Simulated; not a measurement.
```
! title: Optical response of a layer of YF (model structure)
! method: DFT, PBE, plane-wave PAW, default files, scalar-relativistic, independent-particle optical response without local fields (and 2 further levels or steps)
! program: unnamed code
! settings of one run: response mesh 21×21×1, line width 0.15 eV, carrier damping 0.03 eV, cutoff 420 eV, Fermi-Dirac occupations, smearing width 0.05 eV, geometry relaxed
! cost: 3 runs, 26 s in all on 4 threads of AMD EPYC 9R45, shared host (the runs of this entry)
! notes: Values taken over the cell’s volume include its vacuum. The program’s warnings: optics band completion and optics on partly filled bands. Bands touch or overlap by little at this level, so the carriers are few and their weight hangs on smearing, mesh and functional. The Fermi-Dirac width of 0.05 eV acts as an electron temperature of 580 K in the carriers’ term. The carriers’ damping of 0.03 eV is typed, not computed; it shapes the response at the lowest energies.
! gap on the path: 0 eV
! strongest absorbance peak: 10.6 eV
! peak absorbance: 9.20 %
CELL_PARAMETERS angstrom
3.62371 0.00000 0.00000
1.81186 3.13823 0.00000
0.00000 0.00000 20.12000
ATOMIC_POSITIONS crystal
Y 0.66667 0.66667 0.42925
Y 0.33333 0.33333 0.57075
F 0.00000 0.00000 0.37286
F 0.00000 0.00000 0.62714
```

[Logs are printed without paths, hosts, clocks, repeated set-up lines and the standing remarks that a program may print on its own settings, such as how far it seeks lower states.]

[Hosts, paths, dates, database ids (printed as entryN), source tags and the programs' standing remarks are cut or masked in the printed files.]
